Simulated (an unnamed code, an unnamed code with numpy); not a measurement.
# Band extrema and thermoelectric coefficients of SiO2, part 3 of 3

Wanted: the gap, valleys, effective masses and constant-relaxation-time transport of SiO2.

unnamed code; DFT PBEsol, scalar-relativistic, plane waves, PAW; PAW set soft_1.

So far, gap on the ground-state mesh (eV): step 2 (a first look on a coarse mesh) 5.70; step 3 (relaxing the structure) 5.62; step 4 (tight relaxation) 5.62; step 5 (band mesh and path) 5.62; step 8 (effective masses) 5.62.

**9. Boltzmann transport at constant relaxation time**

Boltzmann transport with one relaxation time: doping only moves the chemical potential, and τ drops out of the Seebeck and Hall coefficients.

This step: DFT PBEsol, scalar-relativistic, plane waves, PAW; PAW set soft_1 (unnamed code with numpy post-processing).

This step gave:

```yaml
hole_density_of_states_mass_at_300_k: 3.75 m_e, all valleys
electron_density_of_states_mass_at_300_k: 0.531 m_e, all valleys; rough where light
gap_used: 5.625 eV
```

Rigid bands, constant relaxation time; rows that the mesh does not resolve are left out. Transport, by row, the first 40 of 48 rows:

```csv
T (K),"doping (cm^-3, + holes)",mu - E_VBM (eV),S x (uV/K),S y (uV/K),S z (uV/K),sigma/tau x (1/(Ω m s)),sigma/tau y (1/(Ω m s)),sigma/tau z (1/(Ω m s)),kappa_e/tau x (W/(m K s)),kappa_e/tau y (W/(m K s)),kappa_e/tau z (W/(m K s)),S² sigma/tau x (W/(m K² s)),S² sigma/tau y (W/(m K² s)),S² sigma/tau z (W/(m K² s)),"R_H, B along z (cm³/C)",Lorenz number (1e-8 V²/K²),conductivity mass (m_e),minority/majority carriers,mean S with tau ~ 1/DOS (uV/K)
300,-1.00e21,6.256,-17,-15.9,-20,4.53e19,4.36e19,4.69e19,3.30e14,3.19e14,3.42e14,1.31e10,1.11e10,1.88e10,-0.00626,2.43,0.622,1.50e-106,-10.1
300,-3.00e20,5.923,-36.5,-37.5,-33.3,1.47e19,1.43e19,1.47e19,1.06e14,1.03e14,1.06e14,1.95e10,2.01e10,1.63e10,-0.0208,2.39,0.58,1.90e-100,-20.4
300,-1.00e20,5.769,-69.5,-70.7,-69.2,5.20e18,4.94e18,5.47e18,3.52e13,3.37e13,3.63e13,2.51e10,2.47e10,2.62e10,-0.0624,2.25,0.541,2.20e-97,-44.7
300,-3.00e19,5.681,-136.3,-135.4,-139.1,1.61e18,1.53e18,1.66e18,9.79e12,9.42e12,1.00e13,3.00e10,2.81e10,3.22e10,-0.208,2.03,0.528,2.20e-95,-103.8
300,-1.00e19,5.635,-217.7,-215.7,-221.9,5.40e17,5.18e17,5.47e17,3.08e12,2.97e12,3.13e12,2.56e10,2.41e10,2.69e10,-0.625,1.91,0.527,4.00e-94,-179.6
300,-3.00e18,5.597,-316.4,-314.2,-321.2,1.62e17,1.56e17,1.63e17,9.00e11,8.66e11,9.11e11,1.62e10,1.54e10,1.68e10,-2.09,1.85,0.527,5.70e-93,-275.3
300,-1.00e18,5.567,-409.6,-407.4,-414.5,5.41e16,5.22e16,5.41e16,2.97e11,2.86e11,3.01e11,9.07e9,8.65e9,9.29e9,-6.26,1.84,0.527,5.50e-92,-367.4
300,-1.00e17,5.506,-607.3,-605.1,-612.3,5.41e15,5.22e15,5.40e15,2.96e10,2.85e10,2.99e10,1.99e9,1.91e9,2.02e9,-62.6,1.83,0.528,5.70e-90,-564.7
300,1.00e17,0.1941,911.9,911,877,8.45e14,7.01e14,8.94e14,6.06e9,4.75e9,5.32e9,7.03e8,5.82e8,6.88e8,70.2,2.2,3.46,5.70e-90,784.3
300,1.00e18,0.1345,713.6,712.7,678.7,8.45e15,7.01e15,8.94e15,6.05e10,4.75e10,5.32e10,4.30e9,3.56e9,4.12e9,7.02,2.2,3.47,5.70e-92,586
300,3.00e18,0.106,619.1,618.2,584.2,2.54e16,2.10e16,2.68e16,1.81e11,1.42e11,1.59e11,9.72e9,8.03e9,9.14e9,2.34,2.2,3.47,6.40e-93,491.5
300,1.00e19,0.0747,516.1,515.1,481.2,8.44e16,7.00e16,8.90e16,6.04e11,4.73e11,5.29e11,2.25e10,1.86e10,2.06e10,0.702,2.2,3.47,5.70e-94,388.5
300,3.00e19,0.0456,423.3,422.2,388.5,2.53e17,2.10e17,2.64e17,1.80e12,1.41e12,1.57e12,4.52e10,3.73e10,3.99e10,0.234,2.19,3.49,6.10e-95,295.9
300,1.00e20,0.0124,325.5,323.9,291.4,8.34e17,6.93e17,8.53e17,5.86e12,4.58e12,5.08e12,8.84e10,7.27e10,7.24e10,0.0706,2.17,3.55,5.10e-96,199.1
300,3.00e20,-0.0212,244.4,241.5,212.4,2.45e18,2.04e18,2.37e18,1.66e13,1.29e13,1.39e13,1.46e11,1.19e11,1.07e11,0.0236,2.11,3.7,4.60e-97,121.2
300,1.00e21,-0.065,169.1,163,141.5,7.65e18,6.36e18,6.65e18,4.76e13,3.71e13,3.62e13,2.19e11,1.69e11,1.33e11,0.007,1.95,4.09,2.60e-98,59.5
600,-1.00e21,6.253,-33.3,-32.3,-38.6,4.51e19,4.35e19,4.69e19,6.41e14,6.18e14,6.67e14,4.99e10,4.55e10,7.01e10,-0.00625,2.37,0.624,2.80e-53,-19.8
600,-3.00e20,5.915,-71.4,-72.2,-68,1.46e19,1.43e19,1.46e19,2.00e14,1.93e14,2.02e14,7.46e10,7.44e10,6.75e10,-0.0208,2.28,0.583,6.30e-50,-43.1
600,-1.00e20,5.754,-127.2,-129,-124.7,5.11e18,4.90e18,5.30e18,6.40e13,6.18e13,6.43e13,8.28e10,8.15e10,8.24e10,-0.0624,2.07,0.552,4.30e-48,-89.8
600,-3.00e19,5.649,-213.1,-213.9,-213,1.57e18,1.50e18,1.63e18,1.82e13,1.76e13,1.82e13,7.13e10,6.85e10,7.37e10,-0.208,1.92,0.54,1.10e-46,-171
600,-1.00e19,5.579,-302.2,-302.5,-303,5.27e17,5.03e17,5.43e17,5.91e12,5.74e12,5.90e12,4.81e10,4.60e10,4.99e10,-0.625,1.86,0.537,1.30e-45,-258.1
600,-3.00e18,5.512,-404,-404.1,-405.2,1.58e17,1.51e17,1.63e17,1.75e12,1.71e12,1.75e12,2.59e10,2.47e10,2.68e10,-2.08,1.84,0.536,1.50e-44,-359
600,-1.00e18,5.454,-498.1,-498.1,-499.4,5.29e16,5.05e16,5.43e16,5.83e11,5.67e11,5.81e11,1.31e10,1.25e10,1.35e10,-6.25,1.83,0.536,1.40e-43,-452.9
600,-1.00e17,5.334,-696.2,-696.3,-697.6,5.29e15,5.05e15,5.43e15,5.82e10,5.66e10,5.80e10,2.56e9,2.45e9,2.64e9,-62.5,1.83,0.536,1.40e-41,-650.9
600,1.00e17,0.4715,1021,1020,990.1,6.62e14,5.36e14,5.28e14,5.08e9,4.46e9,3.80e9,6.91e8,5.57e8,5.17e8,68.4,1.29,4.9,1.40e-41,918.3
600,1.00e18,0.3524,822.9,821.3,791.7,6.62e15,5.36e15,5.28e15,5.08e10,4.46e10,3.80e10,4.49e9,3.61e9,3.31e9,6.84,1.29,4.9,1.40e-43,719.9
600,3.00e18,0.2956,728.3,726.7,697,1.99e16,1.61e16,1.58e16,1.52e11,1.34e11,1.14e11,1.05e10,8.48e9,7.69e9,2.28,1.29,4.9,1.60e-44,625.3
600,1.00e19,0.2333,624.6,623,593.4,6.62e16,5.35e16,5.27e16,5.07e11,4.45e11,3.79e11,2.58e10,2.08e10,1.86e10,0.684,1.29,4.9,1.40e-45,521.7
600,3.00e19,0.1762,530.1,528.5,499,1.98e17,1.60e17,1.58e17,1.52e12,1.33e12,1.13e12,5.57e10,4.48e10,3.92e10,0.228,1.29,4.91,1.60e-46,427.6
600,1.00e20,0.1132,427,425.4,396.2,6.59e17,5.32e17,5.20e17,5.01e12,4.41e12,3.73e12,1.20e11,9.63e10,8.16e10,0.0682,1.28,4.94,1.40e-47,325.8
600,3.00e20,0.0542,334,332.6,304,1.95e18,1.58e18,1.52e18,1.46e13,1.30e13,1.08e13,2.18e11,1.74e11,1.40e11,0.0226,1.27,5.03,1.50e-48,236.5
600,1.00e21,-0.015,234.6,233.8,206.7,6.28e18,5.04e18,4.64e18,4.53e13,4.09e13,3.30e13,3.46e11,2.75e11,1.98e11,0.00663,1.24,5.3,1.20e-49,149.2
900,-1.00e21,6.247,-49.4,-48.3,-54.7,4.48e19,4.31e19,4.67e19,9.25e14,8.91e14,9.46e14,1.09e11,1.01e11,1.40e11,-0.00625,2.28,0.628,2.20e-35,-28.7
900,-3.00e20,5.902,-102.1,-102.6,-100.7,1.45e19,1.41e19,1.45e19,2.81e14,2.70e14,2.91e14,1.52e11,1.49e11,1.47e11,-0.0208,2.17,0.588,6.20e-33,-66.7
900,-1.00e20,5.727,-171,-172.5,-168.1,5.02e18,4.84e18,5.14e18,9.05e13,8.72e13,9.20e13,1.47e11,1.44e11,1.45e11,-0.0625,2,0.564,1.80e-31,-127.3
900,-3.00e19,5.599,-263.8,-265.1,-261.8,1.53e18,1.47e18,1.58e18,2.63e13,2.54e13,2.65e13,1.07e11,1.03e11,1.08e11,-0.208,1.9,0.554,3.10e-30,-216.8
900,-1.00e19,5.503,-355.1,-356.3,-353.6,5.14e17,4.93e17,5.28e17,8.66e12,8.39e12,8.69e12,6.48e10,6.26e10,6.60e10,-0.625,1.86,0.551,3.20e-29,-307
900,-3.00e18,5.406,-457.7,-458.8,-456.3,1.54e17,1.48e17,1.59e17,2.59e12,2.50e12,2.59e12,3.24e10,3.12e10,3.30e10,-2.08,1.85,0.55,3.70e-28,-409.2
900,-1.00e18,5.32,-552,-553.1,-550.7,5.15e16,4.94e16,5.29e16,8.61e11,8.34e11,8.62e11,1.57e10,1.51e10,1.60e10,-6.25,1.85,0.55,3.40e-27,-503.4
900,-1.00e17,5.141,-750.3,-751.4,-749,5.15e15,4.94e15,5.29e15,8.60e10,8.33e10,8.62e10,2.90e9,2.79e9,2.97e9,-62.5,1.85,0.549,3.40e-25,-701.6
```

Mean of the diagonal. Table of Seebeck coefficient by p-type doping:

```csv
p-type doping (cm^-3),300 K (μV/K),600 K (μV/K),900 K (μV/K)
1.0e17,900,1010,1051
1.0e18,702,812,852
3.0e18,607,717,758
1.0e19,504,614,654
3.0e19,411,519,559
1.0e20,314,416,456
3.0e20,233,324,361
1.0e21,158,225,259
```

The density of states has structure finer than the step of the table below, so its rows give means over 0.25 eV, whole bins alone (the curve runs from -1.5 to 7.1 eV). Peaks (eV: height): -1.060: 10.5, -0.820: 14.7, -0.620: 12.3, -0.300: 17.4.

Table of density of states by energy, zero at the valence-band maximum; means over each step:

```csv
energy (eV),density of states (states/eV/cell)
-1.25,7.14
-1.00,8.50
-0.75,11.2
-0.50,9.05
-0.25,13.0
0.00,2.10
0.25,0
0.50,0
0.75,0
1.00,0
1.25,0
1.50,0
1.75,0
2.00,0
2.25,0
2.50,0
2.75,0
3.00,0
3.25,0
3.50,0
3.75,0
4.00,0
4.25,0
4.50,0
4.75,0
5.00,0
5.25,0
5.50,0.00218
5.75,0.148
6.00,0.303
6.25,0.423
6.50,0.544
6.75,0.728
```

Settings: bands on 8×8×8 points, 611 star functions (5 a point), sums on 60×60×60; no shift of the gap.

The thermal density-of-states mass of electrons, 0.53 mₑ, agrees with 0.52 mₑ from the curvature and the valley count.

**10. Results**

```yaml
gap: 5.625 eV, direct
valence_band_maximum: Γ
conduction_band_minimum: Γ
electron_masses_m: 0.51, 0.514, 0.535
hole_masses_along_100_from_the_top_branch_down_m: 2.5, 2.36
hole_masses_along_001_from_the_top_branch_down_m: 1.81, 3.02
seebeck_coefficient_at_300_k_n_type_1e19_cm_minus3_x_y_z: -218, -216, -222 µV/K
seebeck_coefficient_at_300_k_p_type_1e19_cm_minus3_x_y_z: 516, 515, 481 µV/K
```

SiO2 has a direct gap of 5.62 eV at this level, from Γ to Γ, with conductivity masses of 0.52 mₑ (from the curvature) for electrons and 3.5 mₑ (thermal average) for holes. The conduction valley is nearly isotropic. At 1e20 cm⁻³ and 300 K the power factor over τ is larger for holes, by a factor of 3.1; equal relaxation times are assumed, which favours heavy bands. Between 1e17 and 1e18 cm⁻³ the Seebeck coefficient of holes falls by 198 µV/K, the (k/e) ln 10 = 198 µV/K a decade of a non-degenerate gas. At 300 K and 1e18 cm⁻³ the holes give a Lorenz number of 2.20e-8 V²/K², against 1.86e-8 for one parabolic band: non-parabolic or further bands raise it, and so does an edge that the interpolation resolves poorly, so the value is rough. Semilocal functionals usually give gaps that are too small, and light masses that are too light along with them. A zone-centre mode is imaginary: this structure is unstable and would distort. The PAW files were made for PBE, whichever functional acts on the valence electrons.

Measured cost of this study's runs, whether or not they are used above (unnamed code, PBEsol, SiO2, 12 atoms, cutoff 600 eV), all on 4 threads of Arm Neoverse V2, shared host:

| run | k-mesh | dense mesh | runs | wall time |
| --- | --- | --- | --- | --- |
| SCF | 4×4×4 | – | 1 | 3.7 s |
| cell relaxation | 6×6×6 | – | 2 | 30 to 43 s each |
| SCF, dense-mesh levels and bands, from a saved state | 6×6×6 | 8×8×8 | 1 | 24 s |
| SCF and states at listed k-points, from a saved state | 6×6×6 | – | 3 | 9.7 to 32 s each |

Each time is that of one step. Some steps read the files of earlier runs, which need not all be listed here.

[Launcher and loader lines and one remark on files are left out of these logs.]

[Logs are printed without paths, hosts, clocks, repeated set-up lines and the standing remarks that a program may print on its own settings, such as how far it seeks lower states.]

[Hosts, paths, dates, database ids (printed as entryN), source tags and the programs' standing remarks are cut or masked in the printed files.]
